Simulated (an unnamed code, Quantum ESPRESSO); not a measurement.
# TiPt (Pm-3m): zone-centre phonons, part 2 of 2

Which modes does TiPt (Pm-3m) have at the zone centre?

Quantum ESPRESSO 7.5; DFT PBEsol, scalar-relativistic, plane waves, PseudoDojo norm-conserving pseudopotentials.

So far. Step 5 (Linear response at Γ): The acoustic modes at Γ come out as far as 9.3 cm⁻¹ from zero, where they should vanish, a small numerical error. The relaxed cell has a = 3.141 Å (conventional setting).

### 6. Zone-centre analysis

A rigid shift of the crystal must cost nothing, but grids and finite bases break this; the acoustic sum rule is imposed before the matrix is diagonalised again.

Input file dynmat.in:

```
 &input
    fildyn='g.dyn',
    asr='simple',
    fileig='dynmat.eig',
 /
```

Started as:

```sh
$ dynmat.x -in dynmat.in > dynmat.out
```

Numbers of over 12 decimals in the logs are rounded to 6 here.

Log:

```text
[banner, memory and clock lines left out]
Program DYNMAT v.7.5

     Reading Dynamical Matrix from file g.dyn
     ...Force constants read
     ...epsilon and Z* not read (not found on file)
     A direction for q was not specified:TO-LO splitting will be absent

     Polarizability (A^3 units)
     multiply by 1.000000 for Clausius-Mossotti correction
         0.000000    0.000000    0.000000
         0.000000    0.000000    0.000000
         0.000000    0.000000    0.000000

     IR activities are in (D/A)^2/amu units

# mode   [cm-1]    [THz]      IR
    1     -0.00   -0.0000    0.0000
    2      0.00    0.0000    0.0000
    3      0.00    0.0000    0.0000
    4    149.98    4.4963    0.0000
    5    149.98    4.4963    0.0000
    6    149.98    4.4963    0.0000
```

Numbers from this step:

* highest optical zone-centre mode (no LO-TO term): 150.0 cm⁻¹
* lowest optical zone-centre mode: 150.0 cm⁻¹

Unit eigenvectors of the mass-weighted matrix after the sum rule; no LO-TO term. The modes at Γ (shares of kinetic energy by element, %):

| mode | frequency (cm⁻¹) | symmetry | Ti % | Pt % |
| --- | --- | --- | --- | --- |
| 1 | 0.0 | acoustic | 20 | 80 |
| 2 | 0.0 | acoustic | 20 | 80 |
| 3 | 0.0 | acoustic | 20 | 80 |
| 4 | 150.0 | T1u | 80 | 20 |
| 5 | 150.0 | T1u | 80 | 20 |
| 6 | 150.0 | T1u | 80 | 20 |

Displacements in mode 4 (150.0 cm⁻¹), the largest set to 1:
```
Ti1  0.00  0.00  1.00
Pt2  0.00  0.00 -0.25
```

The rule also moves an optical mode by 0.7 cm⁻¹.

### 7. Sum rules set otherwise: a sum rule for molecules or wires on a crystal

This rule also removes rotations, which suits molecules and not a crystal; it is tried to see the harm.

Input file dynmat.in:

```
 &input
    fildyn='g.dyn',
    asr='zero-dim',
    fileig='dynmat.eig',
 /
```

Started as:

```sh
$ dynmat.x -in dynmat.in > dynmat.out
```

Log:

```text
[banner, memory and clock lines left out]
Program DYNMAT v.7.5

     Reading Dynamical Matrix from file g.dyn
     ...Force constants read
     ...epsilon and Z* not read (not found on file)
     Acoustic Sum Rule: || Z*(ASR) - Z*(orig)|| =    0.000000E+00
     Acoustic Sum Rule: ||dyn(ASR) - dyn(orig)||=    1.839690E-01
     A direction for q was not specified:TO-LO splitting will be absent

     Polarizability (A^3 units)
     multiply by 1.000000 for Clausius-Mossotti correction
         0.000000    0.000000    0.000000
         0.000000    0.000000    0.000000
         0.000000    0.000000    0.000000

     IR activities are in (D/A)^2/amu units

# mode   [cm-1]    [THz]      IR
    1     -0.00   -0.0000    0.0000
    2     -0.00   -0.0000    0.0000
    3     -0.00   -0.0000    0.0000
    4     -0.00   -0.0000    0.0000
    5      0.00    0.0000    0.0000
    6    149.52    4.4826    0.0000
```

The run ended normally, but on settings that are not sound.

The fault: a sum rule for molecules or wires on a crystal; 2 optical modes are projected out to zero frequency, as if they were rotations.

For a crystal the rule has to be 'simple' or 'crystal'.

Zone-centre frequencies as printed; negative means imaginary. Modes:

| mode | frequency (cm⁻¹) |
| --- | --- |
| 1 | 0 |
| 2 | 0 |
| 3 | 0 |
| 4 | 0 |
| 5 | 0 |
| 6 | 149.5 |

### 8. Sum rules set otherwise (asr crystal)

The rule can be imposed in more than one way; the choices should agree where the raw error is small.

Input file dynmat.in:

```
 &input
    fildyn='g.dyn',
    asr='crystal',
    fileig='dynmat.eig',
 /
```

Started as:

```sh
$ dynmat.x -in dynmat.in > dynmat.out
```

Log:

```text
[banner, memory and clock lines left out]
Program DYNMAT v.7.5

     Reading Dynamical Matrix from file g.dyn
     ...Force constants read
     ...epsilon and Z* not read (not found on file)
     Acoustic Sum Rule: || Z*(ASR) - Z*(orig)|| =    0.000000E+00
     Acoustic Sum Rule: ||dyn(ASR) - dyn(orig)||=    1.412421E-03
     A direction for q was not specified:TO-LO splitting will be absent

     Polarizability (A^3 units)
     multiply by 1.000000 for Clausius-Mossotti correction
         0.000000    0.000000    0.000000
         0.000000    0.000000    0.000000
         0.000000    0.000000    0.000000

     IR activities are in (D/A)^2/amu units

# mode   [cm-1]    [THz]      IR
    1     -0.00   -0.0000    0.0000
    2     -0.00   -0.0000    0.0000
    3      0.00    0.0000    0.0000
    4    149.52    4.4826    0.0000
    5    149.52    4.4826    0.0000
    6    149.52    4.4826    0.0000
```

Read from the output:

```yaml
highest_optical_zone_centre_mode_no_lo_to_term: 149.5 cm⁻¹
lowest_optical_zone_centre_mode: 149.5 cm⁻¹
```

Zone-centre frequencies as printed; negative means imaginary. Modes:

| mode | frequency (cm⁻¹) |
| --- | --- |
| 1 | 0 |
| 2 | 0 |
| 3 | 0 |
| 4 | 149.5 |
| 5 | 149.5 |
| 6 | 149.5 |

Against the first rule no mode moves by more than 0.5 cm⁻¹.

### 9. A second program

The same cell goes through another code, with its own cutoff. It uses its own PAW datasets, so the potentials differ. Its k mesh is centred on Γ.

This step: DFT PBEsol, scalar-relativistic, plane waves, PAW (unnamed code).

Input file input.yaml:

```yaml
crystal:
  lattice:
    - [3.1407368153, 0.0, 0.0]
    - [0.0, 3.1407368153, 0.0]
    - [0.0, 0.0, 3.1407368153]
  atoms:
    - { symbol: Ti, position: [0.5, 0.5, 0.5] }
    - { symbol: Pt, position: [0.0, 0.0, 0.0] }
kpoints:
  mp_grid: { grid: [12, 12, 12] }
hamiltonian:
  xc: pbesol
scf:
  occupations: { method: cold, width: 0.27211 }
output:
  eigenvalues: true
phonons:
  method: dfpt
```

Started as:

```sh
$ dft run input.yaml --threads 4 --pin off --max-ram 8192MiB --backend cpu --events-out ev --progress --plain --runs-dir out
```

Log:

```text
Engine: dft, aarch64-unknown-linux-gnu
Pseudopotentials: kind: paw
Pseudopotential: Ti, paw, valence charge 12, recommended cutoff 420 eV (normal), Ti.paw
Pseudopotential: Pt, paw, valence charge 18, recommended cutoff 420 eV (normal), Pt.paw
Functional definition: PBEsol
  exchange = pbesol_x
  correlation = pbesol_c
Crystal: 2 atoms, lattice volume = 30.981 Å³
Basis set: ecut = 420 eV, 619 PW (Γ), exchange–correlation on 48×48×48 points (8 copies of the dense FFT grid, shifted against one another)
Bands: 19, of which v1, the nominal top of the filled ones, is band 15 counted from 1 (14 counted from 0)
Symmetry: 48 space group operations
k-points: 196 of 1728 (irreducible under 8 space group operations, time reversal used)
Non-local potential: Ti, projectors of the file, l = 0: 3, l = 1: 2, l = 2: 3, l = 3: 1
Non-local potential: Pt, projectors of the file, l = 0: 3, l = 1: 2, l = 2: 2, l = 3: 1
PAW form: soft (Blöchl's): semilocal exchange-correlation on the pseudo side does not see the compensation charge
PAW frozen core: Ti, regenerated for the run's functional, and the local potential with it (the file was generated under x = pbe(κ = 0.804, μ = 0.219515), c = pbe(β = 0.066725))
PAW frozen core: Pt, regenerated for the run's functional, and the local potential with it (the file was generated under x = pbe(κ = 0.804, μ = 0.219515), c = pbe(β = 0.066725))
PAW one-centre angular grid: Ti, 590 points (default); XC on 64 Gauss nodes
PAW one-centre angular grid: Pt, 590 points (default); XC on 64 Gauss nodes
Initial density: superposition of atomic densities (neutral atoms: chi_scale 0, normalization atom), corrected by the library's trained network
Initial wavefunctions: pseudopotential atomic-orbital guess
Functional: x = pbesol(κ = 0.804, μ = 0.123457), c = pbesol(β = 0.046)
SCF iter   1: F=—  HF=-14859.301870 eV  |F-HF|=—  |Δ(HF+E_count)|=         —  Δρ=1.03e-2  dr2=2.95e-2  ethr=1.77e-3  ⟨swp⟩=4.5  Hψ=30735  notcnv=0
automatic band count: the SCF goes on with 23 bands, as 19 were too few: they end inside the smearing window of the response
preconditioner: auto → none  [metal: Δε(μ)=0.023 eV  Ē_g=9.037 eV  σ=0.272 eV  W_gap=0.06  n_scr=6 (ndim 8)  ℏωp=25.0 eV  f_vac=0.000  D(μ)=2.33/eV (n_scr^D=26)  sad-step TF]
SCF iter   2: F=—  HF=-14859.297221 eV  |F-HF|=—  |Δ(HF+E_count)|=   4.65e-3  S|Δr|=    0.00e0  Δρ=6.27e-3  dr2=1.27e-2  ethr=9.84e-5  ⟨swp⟩=1.0  Hψ=6079  notcnv=0
SCF iter   3: F=—  HF=-14859.294098 eV  |F-HF|=—  |Δ(HF+E_count)|=   3.12e-3  S|Δr|=    0.00e0  Δρ=6.27e-4  dr2=1.19e-4  ethr=4.24e-5  ⟨swp⟩=2.6  Hψ=6739  notcnv=0
SCF iter   4: F=—  HF=-14859.294065 eV  |F-HF|=—  |Δ(HF+E_count)|=   3.25e-5  S|Δr|=    0.00e0  Δρ=1.41e-4  dr2=4.68e-6  ethr=3.96e-7  ⟨swp⟩=2.0  Hψ=5837  notcnv=0
SCF iter   5: F=—  HF=-14859.294065 eV  |F-HF|=—  |Δ(HF+E_count)|=   3.89e-7  S|Δr|=    0.00e0  Δρ=1.45e-5  dr2=1.97e-8  ethr=1.56e-8  ⟨swp⟩=2.3  Hψ=6238  notcnv=0
SCF iter   6: F=—  HF=-14859.294066 eV  |F-HF|=—  |Δ(HF+E_count)|=   1.13e-6  S|Δr|=    0.00e0  Δρ=1.11e-6  dr2=1.25e-10  ethr=6.56e-11  ⟨swp⟩=2.2  Hψ=7145  notcnv=0
SCF iter   7: F=-14859.294066 eV  HF=-14859.294066 eV  |F-HF|=5.46e-12  |Δ(HF+E_count)|=  2.36e-11  S|Δr|=    0.00e0  Δρ=1.06e-7  dr2=3.46e-12  ethr=1.00e-12  ⟨swp⟩=8.2  Hψ=19309  notcnv=0
SCF 1 converged in 7 iterations: F = -14859.294066 eV  dr2 = 3.46e-12
  greatest PAW one-centre occupation: 1.000 electrons in one spin orbital (limit 2), on the Pt atom at site 1 (counted from 0), in its partial waves of l = 0
DFPT response loops at Γ: preconditioner auto → Kerker (q_TF=auto, 2.714 Å⁻¹) (partly filled bands, converged f_vac=0.000); β = 1.00, the filter's whole step (`scf.mixing.beta` (0.50) is not read by the response loops under this deck's `scf.mixing.preconditioner`; to damp them name `kerker` or `kerker_dos`, under which they read `scf.mixing.beta`, and type it under 1.00, their step now; both keys bind the ground state too); Broyden in place of MSR1
SCF converged after 7 iterations
Stability not checked: this state was not tested for a lower state beside it, because cold or Methfessel-Paxton smearing, or corrected tetrahedra, fill the levels in a way that the test cannot read (fill_not_monotonic; see scf.lower_state_search)
Free energy (F): -14859.294066 eV
Harris-Foulkes:  -14859.294066 eV  (|F-HF|=5.46e-12)
Internal energy: -14859.290416 eV  (E = F + TS)
E sigma→0 (E₀):  -14859.292849 eV
Entropy (-TS):   -0.003650 eV (-1.825 meV/atom)
Fermi energy:    19.325442 eV
--- Per-component energies (eV) ---
  E_band       = -306.084729
  E_kinetic    = 911.758447
  E_local      = -2352.477032  (includes V_loc(G=0)·N_el)
  E_nonlocal   = 210.250033
  E_hartree    = 906.097531
  E_xc         = -358.713370
  E_vxc        = -426.105587  (∫ρ·V_xc dr)
  E_paw        = -10338.487957  (= ΣΔE_a)
  E_vpaw       = -461.705999  (= ΣTr[D̂ρ^β])
  E_aug_tail   = 0.000294  (compensation charges beyond the density's cutoff)
  E_ewald      = -3838.144725
  E_core_change = 0.426365  (= ΣΔE_core)
  E_smearing   = -0.003650  (= −TS)
  E_closure    = -0.000000  (closes the sum)
  Σ components = -14859.294066   (vs F -14859.294066, Δ=0.00e0)
--- Band table (eV; the first three rows and the last of 196) ---
  k-point 0: bands = [... 11 lower, 16.2099, 16.2099, 16.2099, 19.9882, 19.9882, 21.6878, 21.6878, 21.6878, ... 4 higher]
  k-point 1: bands = [... 11 lower, 16.1797, 16.1797, 16.2438, 19.8818, 20.0236, 21.4530, 21.4530, 21.6294, ... 4 higher]
  k-point 2: bands = [... 11 lower, 16.0988, 16.0988, 16.3399, 19.5842, 20.1004, 20.9218, 20.9218, 21.4670, ... 4 higher]
  k-point 195: bands = [... 11 lower, 17.2290, 17.2290, 17.2290, 17.8850, 17.8850, 21.6562, 21.6562, 23.4432, ... 4 higher]
--- Phonons (Γ-DFPT): 2 representative perturbations + reference, on 196 of 1728 k-points (Σ response iterations 6) ---
  k mesh reduced under 8 symmetry operations, with k and −k counted as one. Each operation leaves every solved perturbation unchanged. A smaller set is not used because it would not reduce the number of displacements times k-points to solve
  ASR residual: 6.054e-5 → 0.000e0 eV/Å²; symmetrization residual: 2.009e-5 eV/Å²
  ASR residual per site (eV/Å²): 6.05e-5 3.08e-5
  Γ frequencies (cm⁻¹): 0.00 0.00 0.00 149.81 149.81 149.81
  non-analytic LO–TO correction: not included (Born effective charges unavailable; polar crystals: no LO–TO splitting at Γ)
```

Run time: 11 s. Hardware: 4 threads; peak memory 0.68 GiB.

Read from the output:

```
sum-rule residual before enforcement             : 6.05e-5 eV/Å²
highest optical zone-centre mode (no LO-TO term) : 149.8 cm⁻¹
lowest optical zone-centre mode                  : 149.8 cm⁻¹
```

### 10. The two compared: QE PseudoDojo and the unnamed code, PAW

Worked out from the results:

| Property | Result |
| --- | --- |
| root-mean-square difference | 0.17 cm⁻¹ |
| largest difference | 0.17 cm⁻¹ |

Frequencies side by side, by row:

| q (reciprocal lattice) | mode | QE PseudoDojo (cm⁻¹) | unnamed code, PAW (cm⁻¹) |
| --- | --- | --- | --- |
| 0 0 0 | 1 | 0 | 0 |
| 0 0 0 | 2 | 0 | 0 |
| 0 0 0 | 3 | 0 | 0 |
| 0 0 0 | 4 | 150 | 149.8 |
| 0 0 0 | 5 | 150 | 149.8 |
| 0 0 0 | 6 | 150 | 149.8 |

At the zone centre the largest difference (acoustic modes at Γ apart) is 0.1 % of the highest mode.

### 11. Outcome

```yaml
space_group_after_relaxation: Pm-3m
volume_per_atom: 15.5 Å³
highest_optical_zone_centre_mode_no_lo_to_term: 150.0 cm⁻¹
imaginary_optical_modes_at_the_zone_centre_no_q_mesh_in_this_session: none
largest_difference_from_dft_paw: 0.17 cm⁻¹
```

At the PBEsol level the optical modes of TiPt (Pm-3m) at the zone centre lie at 150 cm⁻¹. QE PseudoDojo and the unnamed code, PAW agree to 0.17 cm⁻¹ (0.1 % of the highest mode compared) on all solved modes but the acoustic ones at Γ, without the LO-TO term. These are harmonic frequencies at zero temperature: anharmonic shifts and linewidths and thermal expansion are left out. Spin-orbit coupling is left out, which can matter for the heavy elements here. In a metal the frequencies hang on the k mesh and the smearing, most of all near Kohn anomalies.

[Host names and launcher messages were left out of these logs when they were recorded.]

[Logs are printed without paths, hosts, clocks, repeated set-up lines and the standing remarks that a program may print on its own settings, such as how far it seeks lower states.]

[Hosts, paths, dates, database ids (printed as entryN), source tags and the programs' standing remarks are cut or masked in the printed files.]
